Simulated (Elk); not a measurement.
**MgO (Periclase): optical spectra by all-electron TDDFT kernels and BSE**

Can a cheap TDDFT kernel stand in for the Bethe-Salpeter equation in MgO (Periclase)?

Method: PBE with a scissors shift, linear response and BSE, all-electron APW+lo, in Elk 11.2.3 (patched build).

The database entry behind the starting cell differs from later determinations by our own check (about 0.1 % long), so it need not match the best structure at ambient conditions.

## 1. Set-up

Symmetry: Fm-3m, No. 225, cubic system. Conventional cell: a = 4.217 Å, b = 4.217 Å, c = 4.217 Å, α = 90.00°, β = 90.00°, γ = 90.00°. Nearest to Mg lie 6 O at 2.11 Å. Nearest to O lie 6 Mg at 2.11 Å. Farther neighbours and most contacts between anions are not listed.

The cell and positions come from the Crystallography Open Database and are kept as given unless a step says otherwise.

## 2. Ground state

Input file elk.in:

```
tasks
  0

xctype
  20

rgkmax
  8.5

gmaxvr
  18.0

lmaxapw
  10

lmaxo
  8

nxlo
  2

lorbcnd
  .true.

autolinengy
  .true.

tshift
  .false.

ngridk
  8 8 8

swidth
  0.0005

maxscl
  80

sppath
  './'

avec
  -0.0000000000 3.9844875338 3.9844875338
  3.9844875338 0.0000000000 3.9844875338
  3.9844875338 3.9844875338 0.0000000000

atoms
  2
  'Mg.in'
  1
  0.0000000000 0.0000000000 0.0000000000
  'O.in'
  1
  0.5000000000 0.5000000000 0.5000000000
```

The run is started by

```bash
> OMP_NUM_THREADS=8 elk > log
```

Numbers of over 12 decimals in the logs are rounded to 6 here.

The log of the run:

```text
┌─────────────────────────┐
│ Elk code version 11.2.3 │
└─────────────────────────┘

All units are atomic (Hartree, Bohr, etc.)

┌─────────────────────────────────────────────────┐
│ Ground-state run starting from atomic densities │
└─────────────────────────────────────────────────┘

Lattice vectors :
  -0.000000000       3.984487534       3.984487534
   3.984487534       0.000000000       3.984487534
   3.984487534       3.984487534       0.000000000

Reciprocal lattice vectors :
 -0.7884558872      0.7884558872      0.7884558872
  0.7884558872     -0.7884558872      0.7884558872
  0.7884558872      0.7884558872     -0.7884558872

Unit cell volume      :    126.5165711
Brillouin zone volume :    1.960614419

Muffin-tin inner radius fraction :   0.1000000000E-01

Nuclei treated as point charges

Species : 1 (Mg)
 parameters loaded from : Mg.in
 name : magnesium
 nuclear charge    :   -12.00000000
 electronic charge :    12.00000000
 atomic mass :    44305.30466
 muffin-tin radius :    2.163968144
 number of radial points in muffin-tin :    793
 inner part over the whole radius :   0.9991612516E-02
 number on inner part of muffin-tin    :    552
 approximate nuclear radius :   0.5710277704E-04
 number of mesh points to nuclear radius :    241
 atomic positions (lattice), magnetic fields (Cartesian) :
  1 :   0.00000000  0.00000000  0.00000000    0.00000000  0.00000000  0.00000000

Species : 2 (O)
 parameters loaded from : O.in
 name : oxygen
 nuclear charge    :   -8.000000000
 electronic charge :    8.000000000
 atomic mass :    29165.12205
 muffin-tin radius :    1.770519390
 number of radial points in muffin-tin :    593
 inner part over the whole radius :   0.9763919005E-02
 number on inner part of muffin-tin    :    407
 approximate nuclear radius :   0.5115538663E-04
 number of mesh points to nuclear radius :    173
 atomic positions (lattice), magnetic fields (Cartesian) :
  1 :   0.50000000  0.50000000  0.50000000    0.00000000  0.00000000  0.00000000

Total number of atoms per unit cell :    2
Total muffin-tin volume :    65.69470450
 ratio of muffin-tin to unit cell volume :   0.5192577064

Spin treatment :
 spin-unpolarised

Number of Bravais lattice symmetries :   48
Number of crystal symmetries         :   48
Crystal has inversion symmetry
Real symmetric eigensolver will be used

k-point grid :      8     8     8
k-point offset :    0.000000000       0.000000000       0.000000000
k-point set is reduced with full crystal symmetry group
Total number of k-points :       29

Muffin-tin radius times maximum |G+k| :    8.500000000
 using average radius
Maximum |G+k| for APW functions       :    4.320766009
Maximum (1/2)|G+k|²                   :    9.334509453
Maximum |G| for potential and density :    18.00000000
Constant for pseudocharge density :   10
 order of it for each species :   17  17
[...]
│ Loop number : 1 │
└─────────────────┘

Energies :
 Fermi                       :    -0.33216174431048E-01
 sum of occupied eigenvalues :     -143.81375061577
 electron kinetic            :      277.41308601774
 core electron kinetic       :      193.39549557429
 Coulomb                     :     -527.86178747760
 Coulomb potential           :     -384.83606631005
 nuclear-nuclear             :     -72.962960450588
 electron-nuclear            :     -527.57908962861
 Hartree                     :      72.680262601603
 Madelung                    :     -335.44375432257
 xc potential                :     -36.390770323459
 exchange                    :     -24.677573647381
 correlation                 :    -0.726266
 electron entropic           :    -0.98434856711451E-12
 total energy                :     -275.85254070311

Difference between fixed linearisation and Fermi energies (dlefe) :  -0.6361982934E-01

Density of states at Fermi energy :   0.2000017344E-06
 (states/Hartree/unit cell)

Estimated indirect band gap :   0.2409662664
 from k-point 1 to k-point 1
Estimated direct band gap   :   0.2409662664
 at k-point 1

Charges :
 core                        :    4.000000000
 valence                     :    16.00000000
 interstitial                :    1.382658273
 muffin-tins (core leakage)
  species : 1 (Mg)
   atom 1                    :    10.47765670     ( -0.9785483490E-07)
  species : 2 (O)
   atom 1                    :    8.139685028     ( -0.2673719393E-06)
 total in muffin-tins        :    18.61734173
 total calculated charge     :    19.99984699
 total charge                :    20.00000000
 error                       :   0.1530148630E-03

[... loops left out ...]

┌──────────────────┐
│ Loop number : 15 │
└──────────────────┘

Energies :
 Fermi                       :     0.167792
 sum of occupied eigenvalues :     -141.36144334746
 electron kinetic            :      275.85618057071
 core electron kinetic       :      193.34231386802
 Coulomb                     :     -526.43757143330
 Coulomb potential           :     -384.81559964285
 nuclear-nuclear             :     -72.962960450588
 electron-nuclear            :     -524.69096663920
 Hartree                     :      71.216355656493
 Madelung                    :     -334.02977161187
 xc potential                :     -32.402024275313
 exchange                    :     -24.404299867789
 correlation                 :    -0.731760
 electron entropic           :    -0.98022929462469E-12
 total energy                :     -275.71745030513

Difference between fixed linearisation and Fermi energies (dlefe) :  -0.8100720243E-01

Density of states at Fermi energy :   0.2000002223E-06
 (states/Hartree/unit cell)

Estimated indirect band gap :   0.1727136526
 from k-point 1 to k-point 1
Estimated direct band gap   :   0.1727136526
 at k-point 1

Charges :
 core                        :    4.000000000
 valence                     :    16.00000000
 interstitial                :    1.632854396
 muffin-tins (core leakage)
  species : 1 (Mg)
   atom 1                    :    10.62568123     ( -0.9785483579E-07)
  species : 2 (O)
   atom 1                    :    7.741464369     ( -0.2666917114E-06)
 total in muffin-tins        :    18.36714560
 total calculated charge     :    19.99985700
 total charge                :    20.00000000
 error                       :   0.1429951671E-03

┌──────────────────────────────┐
│ Self-consistent loop stopped │
└──────────────────────────────┘

Wrote STATE.OUT
```

Wall time 6.1 s (8 threads of Arm Neoverse V1, shared host); peak memory 0.13 GiB.

Gap 4.70 eV, least direct gap 4.70 eV on this mesh.

## 3. TB09 potential

The TB09 potential is fitted to give wider gaps than a GGA at the cost of a density functional; the difference of the two least direct gaps sets the scissors shift.

elk.in: that of step 2 with these lines changed.

```diff
@@ -4,3 +4,3 @@
 xctype
-  20
+  100 208 12
 
@@ -18,9 +18,3 @@
 
-nxlo
-  2
-
 lorbcnd
-  .true.
-
-autolinengy
   .true.
@@ -37,3 +31,12 @@
 maxscl
-  80
+  35
+
+mixtype
+  3
+
+epspot
+  1.e-5
+
+epsengy
+  1.0
```

The run is started by

```bash
> OMP_NUM_THREADS=8 elk > log
```

The log of the run:

```text
┌─────────────────────────┐
│ Elk code version 11.2.3 │
└─────────────────────────┘

All units are atomic (Hartree, Bohr, etc.)

┌─────────────────────────────────────────────────┐
│ Ground-state run starting from atomic densities │
└─────────────────────────────────────────────────┘

Lattice vectors :
  -0.000000000       3.984487534       3.984487534
   3.984487534       0.000000000       3.984487534
   3.984487534       3.984487534       0.000000000

Reciprocal lattice vectors :
 -0.7884558872      0.7884558872      0.7884558872
[...]
valence                     :    16.00000000
 interstitial                :    1.515597261
 muffin-tins (core leakage)
  species : 1 (Mg)
   atom 1                    :    10.51413865     ( -0.9785483490E-07)
  species : 2 (O)
   atom 1                    :    7.970264086     ( -0.2691308700E-06)
 total in muffin-tins        :    18.48440274
 total calculated charge     :    19.99982951
 total charge                :    20.00000000
 error                       :   0.1704926686E-03

Tran-Blaha '09 constant c :    1.430443460

┌──────────────────────────────┐
│ Self-consistent loop stopped │
└──────────────────────────────┘

Wrote STATE.OUT
[key lines of the parts left out:]
total energy                :     -250.23668907932
```

It took 21 s on 8 threads; peak memory 0.16 GiB.

Gap 7.03 eV, least direct gap 7.03 eV on this mesh. The potential's own target was not met, but the gap had settled. The shift taken is 2.332 eV.

## 4. Shifted mesh for spectra

Spectra converge faster on a mesh shifted off the symmetry points, so the states are solved again there.

elk.in: that of step 3 with these lines changed.

```diff
@@ -4,3 +4,3 @@
 xctype
-  100 208 12
+  20
 
@@ -18,3 +18,9 @@
 
+nxlo
+  2
+
 lorbcnd
+  .true.
+
+autolinengy
   .true.
@@ -25,3 +31,3 @@
 ngridk
-  8 8 8
+  4 4 4
 
@@ -31,12 +37,9 @@
 maxscl
-  35
+  80
 
-mixtype
-  3
+vkloff
+  0.05 0.15 0.25
 
-epspot
-  1.e-5
-
-epsengy
-  1.0
+nempty
+  10
```

The run is started by

```bash
> OMP_NUM_THREADS=8 elk > log
```

The log of the run:

```text
┌─────────────────────────┐
│ Elk code version 11.2.3 │
└─────────────────────────┘

All units are atomic (Hartree, Bohr, etc.)

┌─────────────────────────────────────────────────┐
│ Ground-state run starting from atomic densities │
└─────────────────────────────────────────────────┘

Lattice vectors :
  -0.000000000       3.984487534       3.984487534
   3.984487534       0.000000000       3.984487534
   3.984487534       3.984487534       0.000000000

Reciprocal lattice vectors :
 -0.7884558872      0.7884558872      0.7884558872
[...]
Charges :
 core                        :    4.000000000
 valence                     :    16.00000000
 interstitial                :    1.632071627
 muffin-tins (core leakage)
  species : 1 (Mg)
   atom 1                    :    10.62530407     ( -0.9785483801E-07)
  species : 2 (O)
   atom 1                    :    7.742624301     ( -0.2666901198E-06)
 total in muffin-tins        :    18.36792837
 total calculated charge     :    19.99987019
 total charge                :    20.00000000
 error                       :   0.1298051754E-03

┌──────────────────────────────┐
│ Self-consistent loop stopped │
└──────────────────────────────┘

Wrote STATE.OUT
[key lines of the parts left out:]
total energy                :     -275.71719899144
```

Wall time 9.6 s (8 threads); peak memory 0.14 GiB.

Gap 4.93 eV, least direct gap 4.93 eV on this mesh.

## 5. Independent particles

The simplest spectrum: a sum over transitions, no local fields.

elk.in: that of step 4 with these lines changed.

```diff
@@ -1,3 +1,4 @@
 tasks
-  0
+  120
+  121
 
@@ -33,8 +34,2 @@
 
-swidth
-  0.0005
-
-maxscl
-  80
-
 vkloff
@@ -44,2 +39,20 @@
   10
+
+swidth
+  0.00551
+
+scissor
+  0.08568
+
+gmaxrf
+  2.5
+
+wplot
+  320 100 0
+  0.0 0.5891
+
+optcomp
+  1 1
+  2 2
+  3 3
```

The run is started by

```bash
> OMP_NUM_THREADS=8 elk > log
```

The log of the run:

```text
┌─────────────────────────────────┐
│ Elk code version 11.2.3 started │
└─────────────────────────────────┘

Info(readinput): the functional depends on the density's gradient
 muffin-tin radial points multiplied by    2.00000
 (not where nrmtscf is given)

┌────────────────────┐
│ Current task : 120 │
└────────────────────┘
Info(checkmt): changed muffin-tin radius of species 1 (Mg) from   2.2000 to   2.1640
Info(checkmt): changed muffin-tin radius of species 2 (O) from   1.8000 to   1.7705

Info(genpmat): 1 of 64 k-points
Info(genpmat): 3 of 64 k-points
[... further progress lines ...]

Info(writepmat):
 momentum matrix elements written to file PMAT.OUT

┌────────────────────┐
│ Current task : 121 │
└────────────────────┘
Info(dielectric): 1 of 64 k-points
Info(dielectric): 3 of 64 k-points
[... further progress lines ...]

Info(dielectric):
 dielectric tensor written to EPSILON_ij.OUT
 optical conductivity written to SIGMA_ij.OUT
 for components
  i = 1, j = 1
  i = 2, j = 2
  i = 3, j = 3

┌──────────────────┐
│ Elk code stopped │
└──────────────────┘
```

The job ended after 0.88 s (8 threads; peak memory 0.09 GiB).

ε(0) = 2.93, tallest peak 7.42 at 13.02 eV.

## 6. RPA with local fields

Local fields come in through the Hartree kernel.

elk.in: that of step 5 with these lines changed.

```diff
@@ -1,4 +1,3 @@
 tasks
-  120
-  121
+  320
 
@@ -47,3 +46,3 @@
 gmaxrf
-  2.5
+  1.5
 
@@ -57,2 +56,5 @@
   3 3
+
+fxctype
+  1
```

The run is started by

```bash
> OMP_NUM_THREADS=8 elk > log
```

The log of the run:

```text
┌─────────────────────────────────┐
│ Elk code version 11.2.3 started │
└─────────────────────────────────┘

Info(readinput): the functional depends on the density's gradient
 muffin-tin radial points multiplied by    2.00000
 (not where nrmtscf is given)

┌────────────────────┐
│ Current task : 320 │
└────────────────────┘
Info(checkmt): changed muffin-tin radius of species 1 (Mg) from   2.2000 to   2.1640
Info(checkmt): changed muffin-tin radius of species 2 (O) from   1.8000 to   1.7705
Info(tddftlr): 1 of 64 k-points
Info(tddftlr): 6 of 64 k-points
[... further progress lines ...]

Info(tddftlr):
 Dielectric tensor written to EPSILON_TDDFT_ij.OUT
 Inverse written to EPSINV_TDDFT_ij.OUT
 Macroscopic part written to EPSM_TDDFT_ij.OUT
 for components
  i = 1, j = 1
  i = 2, j = 2
  i = 3, j = 3

 Faraday angle parameters Δδ and Δβ written to FARADAY.OUT
 MOKE Kerr angle written to KERR_TDDFT.OUT
 Magnetic linear dichroism (MLD) spectrum written to MLD.OUT

 Note that the q-vector is zero and therefore the head of the
 tensor is a 3 × 3 matrix and the wings are 3 × ngrf matrices

┌──────────────────┐
│ Elk code stopped │
└──────────────────┘
```

Wall time 1.4 s (8 threads); peak memory 0.1 GiB.

ε(0) = 2.84, tallest peak 6.78 at 13.07 eV.

## 7. Bootstrap kernel

The bootstrap kernel is long-ranged and tied to the screening, and can bind an exciton.

elk.in: that of step 6 with these lines changed.

```diff
@@ -58,3 +58,3 @@
 fxctype
-  1
+  210
```

The run is started by

```bash
> OMP_NUM_THREADS=8 elk > log
```

The log of the run:

```text
┌─────────────────────────────────┐
│ Elk code version 11.2.3 started │
└─────────────────────────────────┘

Info(readinput): the functional depends on the density's gradient
 muffin-tin radial points multiplied by    2.00000
 (not where nrmtscf is given)

┌────────────────────┐
│ Current task : 320 │
└────────────────────┘
Info(checkmt): changed muffin-tin radius of species 1 (Mg) from   2.2000 to   2.1640
Info(checkmt): changed muffin-tin radius of species 2 (O) from   1.8000 to   1.7705
Info(tddftlr): 1 of 64 k-points
Info(tddftlr): 8 of 64 k-points
[... further progress lines ...]
Info(tddftlr): done 10 bootstrap iterations
 head of matrix v⁻¹⸍² f_xc v⁻¹⸍² :   0.2674672619
  multiplied by -4π gives α :   -3.361092740

Info(tddftlr):
 Dielectric tensor written to EPSILON_TDDFT_ij.OUT
 Inverse written to EPSINV_TDDFT_ij.OUT
 Macroscopic part written to EPSM_TDDFT_ij.OUT
 for components
  i = 1, j = 1
  i = 2, j = 2
  i = 3, j = 3

 Faraday angle parameters Δδ and Δβ written to FARADAY.OUT
 MOKE Kerr angle written to KERR_TDDFT.OUT
 Magnetic linear dichroism (MLD) spectrum written to MLD.OUT

 Note that the q-vector is zero and therefore the head of the
 tensor is a 3 × 3 matrix and the wings are 3 × ngrf matrices

┌──────────────────┐
│ Elk code stopped │
└──────────────────┘
```

The job ended after 1.4 s (8 threads; peak memory 0.1 GiB).

ε(0) = 3.49, tallest peak 8.19 at 9.17 eV.

## 8. Adiabatic LDA kernel

A local kernel lacks the 1/q² term that binds excitons in a solid.

elk.in: that of step 7 with these lines changed.

```diff
@@ -58,3 +58,3 @@
 fxctype
-  210
+  3
```

The run is started by

```bash
> OMP_NUM_THREADS=8 elk > log
```

The log of the run:

```text
┌─────────────────────────────────┐
│ Elk code version 11.2.3 started │
└─────────────────────────────────┘

Info(readinput): the functional depends on the density's gradient
 muffin-tin radial points multiplied by    2.00000
 (not where nrmtscf is given)

┌────────────────────┐
│ Current task : 320 │
└────────────────────┘
Info(checkmt): changed muffin-tin radius of species 1 (Mg) from   2.2000 to   2.1640
Info(checkmt): changed muffin-tin radius of species 2 (O) from   1.8000 to   1.7705
Info(tddftlr): 1 of 64 k-points
Info(tddftlr): 7 of 64 k-points
[... further progress lines ...]

Info(tddftlr):
 Dielectric tensor written to EPSILON_TDDFT_ij.OUT
 Inverse written to EPSINV_TDDFT_ij.OUT
 Macroscopic part written to EPSM_TDDFT_ij.OUT
 for components
  i = 1, j = 1
  i = 2, j = 2
  i = 3, j = 3

 Faraday angle parameters Δδ and Δβ written to FARADAY.OUT
 MOKE Kerr angle written to KERR_TDDFT.OUT
 Magnetic linear dichroism (MLD) spectrum written to MLD.OUT

 Note that the q-vector is zero and therefore the head of the
 tensor is a 3 × 3 matrix and the wings are 3 × ngrf matrices

┌──────────────────┐
│ Elk code stopped │
└──────────────────┘
```

Run time: 1.9 s. Hardware: 8 threads; peak memory 0.1 GiB; 8.3 s of CPU time.

ε(0) = 2.87, tallest peak 6.98 at 13.07 eV.

## 9. Inverse dielectric matrix

The static inverse dielectric matrix screens the electron-hole attraction in the next steps.

elk.in: that of step 8 with these lines changed.

```diff
@@ -1,3 +1,3 @@
 tasks
-  320
+  180
 
@@ -46,3 +46,3 @@
 gmaxrf
-  1.5
+  2.5
 
@@ -56,5 +56,2 @@
   3 3
-
-fxctype
-  3
```

The run is started by

```bash
> OMP_NUM_THREADS=8 elk > log
```

The log of the run:

```text
┌─────────────────────────────────┐
│ Elk code version 11.2.3 started │
└─────────────────────────────────┘

Info(readinput): the functional depends on the density's gradient
 muffin-tin radial points multiplied by    2.00000
 (not where nrmtscf is given)

┌────────────────────┐
│ Current task : 180 │
└────────────────────┘
Info(checkmt): changed muffin-tin radius of species 1 (Mg) from   2.2000 to   2.1640
Info(checkmt): changed muffin-tin radius of species 2 (O) from   1.8000 to   1.7705

Info(epsinv): 1 of 8 q-points
Info(epsinv): 2 of 8 q-points
[... further progress lines ...]

Info(writeepsinv):
 inverse RPA dielectric function, ϵ⁻¹(G,G',q,w), written to EPSINV.OUT

┌──────────────────┐
│ Elk code stopped │
└──────────────────┘
```

It took 10 s on 8 threads; peak memory 0.11 GiB.

(Continued in part 2 of 2.)

[Paths, hosts, dates, memory and timing lines, banners, echoed tables and standing remarks are left out of the program output.]

[Logs are printed without paths, hosts, clocks, repeated set-up lines and the standing remarks that a program may print on its own settings, such as how far it seeks lower states.]

[Runs of the session that timed out or met a known fault of the program may be left out.]

[Hosts, paths, dates, database ids (printed as entryN), source tags and the programs' standing remarks are cut or masked in the printed files.]
